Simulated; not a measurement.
# The AlP/InP superlattice along [001]: levels across the interface, part 3 of 4

Aim: core levels and layer-resolved states across the AlP/InP superlattice along [001]. Spin–orbit coupling is left out of the bands unless a step names it.

DFT, LDA, plane-wave PAW, default files, scalar-relativistic.

So far: The starting structure; Relaxation; Bands by layer.

**3. Bands by layer (continued)**

The planar mean, electrostatic potential oscillates, so the rows of the table below give means over windows of 1 Å about each position, cut where the curve ends. Its maxima inside the range that stand out by 2 % of the span (Å: eV): 2.4: -0.989, 4.8: -1.00, 7.3: -0.999, 9.2: -2.28, 10.7: -2.30, 12.0: -2.37, 13.7: -2.37, 15.0: -2.35, 16.5: -2.33, 17.8: -2.32, 19.3: -2.37. Its minima: 1.2: -5.28, 3.6: -5.29, 6.1: -5.28, 8.5: -5.04, 10.0: -4.44, 11.4: -4.69, 12.8: -4.41, 14.3: -4.70, 15.8: -4.43, 17.2: -4.67, 18.6: -4.43, 20.1: -5.01.

From the valence-band maximum. Table of planar mean, electrostatic potential by z; means over each step:

```csv
z (Å),"planar mean, electrostatic potential (eV)"
0,-1.75
1,-4.53
2,-1.99
3,-3.06
4,-3.74
5,-1.56
6,-4.59
7,-1.80
8,-3.37
9,-3.36
10,-3.92
11,-3.44
12,-3.22
13,-3.84
14,-3.63
15,-3.15
16,-3.68
17,-3.80
18,-3.17
19,-3.49
20,-4.21
21,-2.15
```

The intensity has structure finer than the step of the table below, so its rows give means over 1 eV, whole bins alone (the curve runs from -16.1 to 1.42 eV). Peaks (eV: height): Al K-beta -9.9: 71.5, -2.1: 100.0; Al K-beta, E along x -9.9: 79.8, -2.3: 105; Al K-beta, E along y -9.9: 79.9, -2.3: 105; Al K-beta, E along z -9.9: 54.9, -2.0: 91.6; Al L2,3 -10.2: 27.9, -5.4: 99.9.

Shapes are the site's partial DOS without matrix elements, which overweights lines from ligand s bands. Table of intensity by emission energy less the core level's binding energy, zero at the valence-band maximum; means over each step; 7 of 10 lines; values in % of the unpolarised maximum:

```csv
emission energy less the core level's binding energy (eV),Al K-beta,"Al K-beta, E along x","Al K-beta, E along y","Al K-beta, E along z","Al L2,3",P K-beta,"P K-beta, E along x"
-15,1.09,1.19,1.19,0.909,0.228,0.876,0.879
-14,1.88,2.05,2.05,1.56,0.472,1.98,2.00
-13,2.66,2.89,2.89,2.21,0.711,0.933,0.949
-12,7.39,8.01,8.02,6.13,4.92,0.916,0.935
-11,30.0,32.6,32.7,24.7,21.7,1.82,1.87
-10,64.1,71.1,71.2,50.1,23.8,2.72,2.76
-9,28.1,29.8,29.8,24.6,4.38,2.10,2.14
-8,6.42,6.81,6.81,5.65,1.04,2.42,2.53
-7,4.89,5.14,5.14,4.38,1.56,5.24,5.59
-6,15.4,16.0,16.0,14.2,31.2,26.3,28.5
-5,28.4,28.5,28.5,28.2,69.4,41.8,43.8
-4,40.8,41.4,41.4,39.7,18.6,36.0,37.2
-3,89.5,95.3,95.3,77.9,15.3,69.3,71.8
-2,94.6,98.8,98.8,86.2,10.4,95.8,95.3
-1,49.2,48.9,48.8,50.0,3.82,78.0,71.4
0,9.99,9.93,9.92,10.1,0.440,23.2,20.2
```

Sums over each group's atoms; left-over states aren't shared out by site. Site centres, by row:

```csv
group,element,shell,occupied states,centre of occupied part (eV),centre up to the window's top (eV)
AlP middle,P,3s,1.368,-9.317,-7.055
AlP middle,P,3p,3.948,-2.875,-2.194
AlP middle,Al,3s,0.8839,-6.209,-2.783
AlP middle,Al,3p,1.742,-4.926,-1.686
InP middle,P,3s,1.402,-9.221,-6.812
InP middle,P,3p,3.802,-2.827,-1.897
InP middle,In,5s,1.048,-6.19,-2.844
InP middle,In,5p,1.728,-4.58,-1.972
InP middle,In,4d,9.977,-13.94,-13.93
other atoms,Al,3s,2.643,-6.243,-2.858
other atoms,Al,3p,5.22,-4.956,-1.765
other atoms,P,3s,8.307,-9.274,-6.96
other atoms,P,3p,23.25,-2.855,-2.047
other atoms,In,5s,3.148,-6.176,-2.842
other atoms,In,5p,5.192,-4.564,-1.916
other atoms,In,4d,29.93,-13.95,-13.93
```

Window up to 4.0 eV. Shell moments, by row:

```csv
element,shell,occupied states an atom,centre of occupied part (eV),rms width of occupied part (eV),centre up to the window's top (eV),rms width up to the window's top (eV)
Al,3s,0.8818,-6.235,2.848,-2.839,4.944
Al,3p,1.741,-4.949,3.535,-1.745,4.771
P,3s,1.385,-9.273,2.4,-6.953,5.214
P,3p,3.875,-2.854,2.012,-2.046,2.767
In,5s,1.049,-6.18,2.661,-2.842,4.845
In,5p,1.73,-4.568,3.602,-1.93,4.653
In,4d,9.977,-13.95,1.005,-13.93,1.123
```

Broadened DOS, unweighted empty DOS against E, zero at the valence-band maximum; read off at these points:

E (eV), broadened DOS, unweighted empty DOS (states/eV/cell) and a bar:
```
    -0.93        0.0 
    -0.73        0.0 
    -0.53        0.0 
    -0.33        0.0 
    -0.13        0.0 
    -0.03        0.0 
     0.07        0.0 
     0.37        0.0 
     0.57        0.1 
     0.77        0.2 
     0.97        0.4 #
     1.17        0.7 ##
     1.37        1.3 ###
     1.57        2.4 ######
     1.77        3.9 ##########
     1.97        5.9 ##############
     2.17        8.1 ####################
     2.47       10.9 ###########################
     2.67       12.2 ##############################
     2.77       12.3 ##############################
     2.87       11.9 #############################
     3.07       10.4 #########################
     3.27        8.8 #####################
     3.47        8.2 ####################
```

Recipe: projected DOS times atomic cross section and asymmetry factor (linear light, 0° from the polarisation), occupied states only, Fermi edge at 300 K, a Lorentzian width of 0.2 eV growing by 0.03 eV per eV of binding energy, and a resolution of 0.15 eV. Curves are cut 10 eV under the photon energy, above any shell that the free atom's threshold puts out of reach, or at the lower edge of the window: 11.2 eV at 21.2 eV, 16.1 eV at 150 eV, 16.1 eV at 250 eV, 16.1 eV at 1486.7 eV and 16.1 eV at 9251.7 eV. Matrix elements of the solid and inelastic losses aren't modelled, nor non-dipole terms, which matter above 3 keV.

How the area divides among the shells (%):

```csv
shell,21.2 eV,150 eV,250 eV,1486.7 eV,9251.7 eV
Al 3s,3.6,4.0,1.8,1.1,2.8
Al 3p,0.8,4.5,1.6,0.2,0.0
P 3s,5.3,24.4,11.0,7.4,22.4
P 3p,73.7,57.4,21.2,3.0,1.1
In 5s,0.0,2.8,1.5,1.9,16.7
In 5p,16.5,0.7,0.7,1.3,5.1
In 4d,0.0,6.1,62.2,85.1,51.8
```

Cross sections used, in Mb an electron:

```csv
shell,21.2 eV,150 eV,250 eV,1486.7 eV,9251.7 eV
Al 3s,0.15,0.028,0.012,3.5e-4,2.9e-6
Al 3p,0.070,0.018,0.0061,4.0e-5,5.9e-8
P 3s,0.075,0.054,0.023,7.5e-4,7.2e-6
P 3p,0.40,0.052,0.019,1.6e-4,2.9e-7
In 5s,0.0079,0.016,0.0085,5.0e-4,1.4e-5
In 5p,0.37,0.0050,0.0032,2.4e-4,3.4e-6
In 4d,-,0.037,0.070,0.0031,8.1e-6
```

Regions along c: AlP middle from 2.4 to 6.2 Å, InP middle from 12.9 to 16.9 Å.

The largest force component on a free atom is 0.029 eV/Å, so the atoms are at rest for these settings too.

**4. An end member: AlP**

System of this step: AlP. It takes space group I-4m2 (No. 119, tetragonal). The conventional cell has a = 4.144 Å, b = 4.144 Å, c = 4.927 Å, α = 90.00°, β = 90.00°, γ = 90.00°. Al has 4 P at 2.41 Å nearest. Nearest to P lie 4 Al at 2.41 Å. Farther neighbours are not listed.

The pure end member fixes one end of the scale.

input.yaml reads:

```yaml
crystal:
  lattice:
    - [4.1443528445, 0.0, 0.0]
    - [0.0, 4.1443528445, 0.0]
    - [0.0, 0.0, 4.9272006832]
  atoms:
    - { symbol: Al, position: [0.0, 0.0, 0.0] }
    - { symbol: P, position: [0.5, 0.0, 0.25] }
    - { symbol: Al, position: [0.5, 0.5, 0.5] }
    - { symbol: P, position: [0.0, 0.5, 0.75] }
kpoints:
  mp_grid: { grid: [8, 8, 6] }
scf:
  occupations: { method: fermi_dirac, width: 0.02 }
  n_extra_bands: 8
hamiltonian:
  xc: lda
  pseudopotentials: { kind: paw }
output:
  forces: true
  stress: true
  write_potential: true
  volumetric_format: []
  dos:
    projected: true
    de: 0.05
    e_range: [-30, 12]
    nscf_kmesh: { grid: [12, 12, 10] }
```

The run is started by

```console
dft run input.yaml --threads 3 --pin off --max-ram 8192MiB --backend cpu --events-out ev --progress --plain --runs-dir out
```

Numbers of over 12 decimals in the logs are rounded to 6 here.

Output:

```text
[...]
Crystal: 4 atoms, lattice volume = 84.628 Å³
Basis set: ecut = 420 eV, 1665 PW (Γ)
Bands: 16, of which v1, the nominal top of the filled ones, is band 8 counted from 1 (7 counted from 0)
Symmetry: 16 space group operations
[...]
k-points: 60 of 384 (time reversal used)
[...]
SCF iter   1: F=—  HF=-2479.750637 eV  |F-HF|=—  |Δ(HF+E_count)|=         —  Δρ=4.19e-3  dr2=1.55e-2  ethr=1.77e-3  ⟨swp⟩=7.9  Hψ=7172  notcnv=0  defer=5
[...]
SCF iter   6: F=-2479.745619 eV  HF=-2479.745619 eV  |F-HF|=2.32e-11  |Δ(HF+E_count)|=   1.80e-9  Δρ=2.14e-7  dr2=4.05e-11  ethr=4.55e-11  ⟨swp⟩=11.4  Hψ=6955  notcnv=0
SCF 1 converged in 6 iterations: F = -2479.745619 eV  dr2 = 4.05e-11
[...]
SCF converged after 6 iterations
Free energy (F): -2479.745619 eV
[...]
Internal energy: -2479.745619 eV  (E = F + TS)
E sigma→0 (E₀):  -2479.745619 eV
Fermi energy:    5.288428 eV
[...]
--- Stress (GPa, compression-positive) ---
       -7.983293       0.000000      -0.000000
        0.000000      -7.983293      -0.000000
        0.000000       0.000000       0.098504
  P = ⅓ Tr σ = -5.2894 GPa (-52.894 kbar)
--- Band table (eV; the first three rows and the last of 60) ---
  k-point 0: bands = [... 4 lower, 1.8026, 4.3522, 4.3522, 4.9682, 5.6406, 5.8368, 7.1317, 8.9297, ... 4 higher]
  k-point 1: bands = [... 4 lower, 1.9210, 4.0803, 4.0803, 4.2210, 5.6270, 6.3929, 7.8768, 8.5064, ... 4 higher]
  k-point 2: bands = [... 4 lower, 2.2668, 3.0440, 3.4669, 3.4669, 5.9670, 7.5093, 7.5414, 8.9726, ... 4 higher]
  k-point 59: bands = [... 4 lower, 1.4362, 1.4362, 1.7758, 1.7758, 9.9597, 9.9597, 11.1511, 11.1511, ... 4 higher]
```

Run time: 8 s. Hardware: 3 threads of Intel Xeon at 2.80GHz (Skylake/Cascade Lake), shared host; peak memory 0.43 GiB.

This step gave:

```yaml
free_energy: -2479.7456 eV
fermi_energy: 5.288 eV
symmetry_operations: 16
pressure: -5.289 GPa
gap_on_the_k_mesh: 0.6587 eV
share_of_occupied_states_in_no_projected_shell: 0.0072 of the occupied states in the window
```

This run's widths, added to any smearing of the DOS itself: Gaussian 0.2 eV, Lorentzian 0.2 eV plus 0.03 an eV of depth. The intensity by binding energy, zero at the valence-band maximum; values in % of the maximum within 13 eV:

```csv
binding energy (eV),21.2 eV,150 eV,600 eV,1486.7 eV,5950 eV
-1.0,1.71,1.77,1.35,0.783,0.400
-0.5,2.74,2.80,2.08,1.17,0.555
0.0,6.75,6.70,4.86,2.59,1.06
0.5,33.5,32.7,23.2,11.9,4.24
1.0,74.2,72.8,51.5,26.4,9.43
1.5,96.9,96.2,68.1,35.1,12.8
2.0,96.2,96.9,69.2,36.4,14.3
2.5,86.4,88.4,64.3,34.9,15.1
3.0,73.4,76.1,56.3,31.5,14.8
3.5,58.7,61.8,46.8,27.2,13.9
4.0,31.6,34.6,28.9,19.1,12.2
4.5,34.9,38.6,34.4,24.3,16.9
5.0,59.6,64.4,57.7,40.6,27.9
5.5,64.4,68.2,60.6,42.1,28.3
6.0,16.2,17.4,15.6,10.9,7.49
6.5,4.87,5.69,5.33,3.97,2.97
7.0,2.72,3.65,3.68,2.97,2.44
7.5,2.00,3.25,3.58,3.12,2.79
8.0,1.83,3.76,4.52,4.20,3.96
8.5,2.21,5.87,7.55,7.31,7.15
9.0,4.51,15.0,20.2,20.1,20.1
9.5,14.6,52.3,71.1,71.3,71.5
10.0,21.1,70.9,96.1,96.0,95.8
10.5,14.6,45.4,61.2,60.8,60.3
11.0,8.60,27.6,37.2,36.9,36.4
11.5,-,14.2,19.3,19.2,19.0
12.0,-,5.12,6.89,6.80,6.69
12.5,-,2.59,3.41,3.33,3.26
13.0,-,1.66,2.15,2.09,2.03
```

From the valence-band maximum. The planar mean, electrostatic potential by z:

```csv
z (Å),"planar mean, electrostatic potential (eV)"
0.00,-0.969
0.27,-1.32
0.41,-1.76
0.68,-3.20
0.96,-4.66
1.09,-5.12
1.37,-5.12
1.64,-3.99
1.78,-3.20
2.05,-1.76
2.33,-1.06
2.46,-0.969
2.74,-1.32
3.01,-2.41
3.15,-3.20
3.42,-4.66
3.70,-5.28
3.83,-5.12
4.11,-3.99
4.38,-2.41
4.52,-1.76
4.79,-1.06
```

The spectra weight each projected shell by its atomic cross section (Dirac–Hartree–Slater) and angular factor, for linear light with the analyser at 54.7° from the polarisation. Broadening, on top of any smearing of the DOS itself: a Gaussian of 0.2 eV and a Lorentzian of 0.2 eV plus 0.03 times the binding energy (full widths), Fermi edge at 77 K. Curves are cut 10 eV under the photon energy, above any shell that the free atom's threshold puts out of reach, or at the lower edge of the window: 11.2 eV at 21.2 eV, 13.2 eV at 150 eV, 13.2 eV at 600 eV, 13.2 eV at 1486.7 eV and 13.2 eV at 5950 eV. Dipole terms alone, which is rough above 3 keV; no background, satellites or final-state effects.

How the area divides among the shells (%):

```csv
shell,21.2 eV,150 eV,600 eV,1486.7 eV,5950 eV
Al 3s,6.8,7.4,11.6,15.2,18.3
Al 3p,6.3,9.5,5.8,3.4,1.1
P 3s,5.1,21.9,35.7,50.4,68.7
P 3p,81.8,61.3,46.8,31.0,11.9
```

**5. An end member: InP**

System of this step: InP. It takes space group I-4m2 (No. 119, tetragonal). The conventional cell has a = 4.144 Å, b = 4.144 Å, c = 5.783 Å, α = 90.00°, β = 90.00°, γ = 90.00°. Nearest to In lie 4 P at 2.53 Å. Nearest to P lie 4 In at 2.53 Å. Farther neighbours are not listed.

The pure end member fixes one end of the scale.

input.yaml, the sections that differ from step 4:

```yaml
crystal:
  lattice:
    - [4.1443528445, 0.0, 0.0]
    - [0.0, 4.1443528445, 0.0]
    - [0.0, 0.0, 5.7829545283]
  atoms:
    - { symbol: In, position: [0.0, 0.0, 0.0] }
    - { symbol: P, position: [0.5, 0.0, 0.25] }
    - { symbol: In, position: [0.5, 0.5, 0.5] }
    - { symbol: P, position: [0.0, 0.5, 0.75] }
output:
  forces: true
  stress: true
  write_potential: true
  volumetric_format: []
  dos:
    projected: true
    de: 0.05
    e_range: [-30, 12]
    nscf_kmesh: { grid: [12, 12, 8] }
# kpoints, scf, hamiltonian: as in step 4
```

Output:

```text
[...]
Crystal: 4 atoms, lattice volume = 99.326 Å³
Basis set: ecut = 420 eV, 1923 PW (Γ)
Bands: 26, of which v1, the nominal top of the filled ones, is band 18 counted from 1 (17 counted from 0)
Symmetry: 16 space group operations
[...]
k-points: 60 of 384 (time reversal used)
[...]
SCF iter   1: F=—  HF=-12367.126827 eV  |F-HF|=—  |Δ(HF+E_count)|=         —  Δρ=8.47e-3  dr2=7.34e-2  ethr=1.77e-3  ⟨swp⟩=7.8  Hψ=8878  notcnv=0  defer=1
[...]
SCF iter   6: F=-12367.102660 eV  HF=-12367.102660 eV  |F-HF|=4.40e-8  |Δ(HF+E_count)|=   6.58e-7  Δρ=9.08e-6  dr2=8.58e-8  ethr=2.78e-10  ⟨swp⟩=14.5  Hψ=12624  notcnv=0
SCF 1 converged in 6 iterations: F = -12367.102660 eV  dr2 = 8.58e-8
[...]
SCF converged after 6 iterations
Free energy (F): -12367.102660 eV
[...]
Internal energy: -12367.102660 eV  (E = F + TS)
E sigma→0 (E₀):  -12367.102660 eV
Fermi energy:    7.212430 eV
[...]
--- Stress (GPa, compression-positive) ---
       -0.480954       0.000000      -0.000000
        0.000000      -0.480954       0.000000
       -0.000000       0.000000       0.073708
  P = ⅓ Tr σ = -0.2961 GPa (-2.961 kbar)
--- Band table (eV; the first three rows and the last of 60) ---
  k-point 0: bands = [... 14 lower, 4.4589, 6.8923, 6.8923, 6.9555, 7.4676, 8.4433, 8.9477, 10.8582, ... 4 higher]
  k-point 1: bands = [... 14 lower, 4.5715, 5.9382, 6.6221, 6.6221, 8.4674, 8.4952, 9.1459, 10.5063, ... 4 higher]
  k-point 2: bands = [... 14 lower, 4.8990, 4.8990, 6.0315, 6.0315, 8.7203, 9.4924, 9.6049, 9.8305, ... 4 higher]
  k-point 59: bands = [... 14 lower, 3.8537, 3.8537, 3.8770, 3.8770, 11.1531, 11.1531, 11.3031, 11.3031, ... 4 higher]
```

Elapsed: 13 s, on 3 threads; peak memory 0.48 GiB; 33 s of CPU time.

This step gave:

```
free energy                                    : -12367.1027 eV
Fermi energy                                   : 7.212 eV
pressure                                       : -0.2961 GPa
gap on the k-mesh                              : 0.5121 eV
share of occupied states in no projected shell : 0.0022 of the occupied states in the window
```

[end of part 3 of 4]

[Logs are printed without paths, hosts, clocks, repeated set-up lines and the standing remarks that a program may print on its own settings, such as how far it seeks lower states.]

[Hosts, paths, dates, database ids (printed as entryN), source tags and the programs' standing remarks are cut or masked in the printed files.]

[Maps of the electrostatic potential energy from the program leave out the sawtooth potential of an applied field or a dipole correction, so their vacuum need not be flat; work functions include it.]
